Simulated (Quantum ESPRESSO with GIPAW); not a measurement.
# 17O assignment in Al2O3

The values are calculated: DFT, PBEsol, plane-wave PAW (pslibrary 1.0.0 recipes), scalar-relativistic, GIPAW shieldings (Quantum ESPRESSO with GIPAW, a patched development version). Shieldings are without the macroscopic shape term, which is common to all sites.

```xyz
10
Lattice="4.8356 -2.7522 0.0000 4.8356 2.7522 0.0000 0.0000 0.0000 4.9245" Properties=species:S:1:pos:R:3 pbc="T T T"
Al    1.6184    0.8929    4.5816
Al    8.0527    0.8929    4.5816
Al    1.6184   -0.8929    2.1193
Al    8.0527   -0.8929    2.1193
O     4.8356    1.5142    2.4469
O     2.1237    0.6608    2.8812
O     7.5474    0.6608    2.8812
O     2.1237   -0.6608    0.4189
O     7.5474   -0.6608    0.4189
O     4.8356   -1.5142    4.9092
```

The cell is a computed entry of the Materials Project; it need not be the form that is stable at ambient conditions. The coordinates shown are those after relaxation (atoms relaxed).

The O sites:

```csv
site,atom no.,atoms in cell,site symmetry,surroundings,bonds (Å)
O(1),5,2,m,"bridging Al-O-Al, 147°",1.687
O(2),6,4,1,tricluster; 3 neighbours,1.79 to 1.80
```

The lines to be assigned:

```
line  σ_iso (ppm)  relative area  span (ppm)   skew
   A        226.6              1        69.9   0.75
   B        213.1              2        34.6  -0.88
```

Assign each line to a crystallographic site.

By the calculation: A is O(1) (bridging Al-O-Al, 147°); B is O(2) (tricluster; 3 neighbours). The areas settle A and B, whose multiplicities are unique. The kinds of oxygen differ: bridging Al-O-Al (O(1)) has σ near 227 ppm; tricluster (O(2)) has σ near 213 ppm.

Wall times in the study that this comes from, which may hold more runs than are used here (PBEsol, Al2O3, 10 atoms, k-mesh 4×4×4, cutoff 55 Ry), all on 4 MPI ranks of Arm Neoverse V2, shared host:

| program | run | wall time |
| --- | --- | --- |
| Quantum ESPRESSO | SCF | 70 s |
| Quantum ESPRESSO's gipaw.x | NMR shieldings | 8.5 min |

Each time is that of one step. Some steps read the files of earlier runs, which need not all be listed here.

[Banner, clock, file and message-heading lines were taken out of the pw.x and gipaw.x logs.]

[Logs are printed without paths, hosts, clocks, repeated set-up lines and the standing remarks that a program may print on its own settings, such as how far it seeks lower states.]

[Hosts, paths, dates, database ids (printed as entryN), source tags and the programs' standing remarks are cut or masked in the printed files.]

[This study's Quantum ESPRESSO runs used a patched development version (8.0dev).]
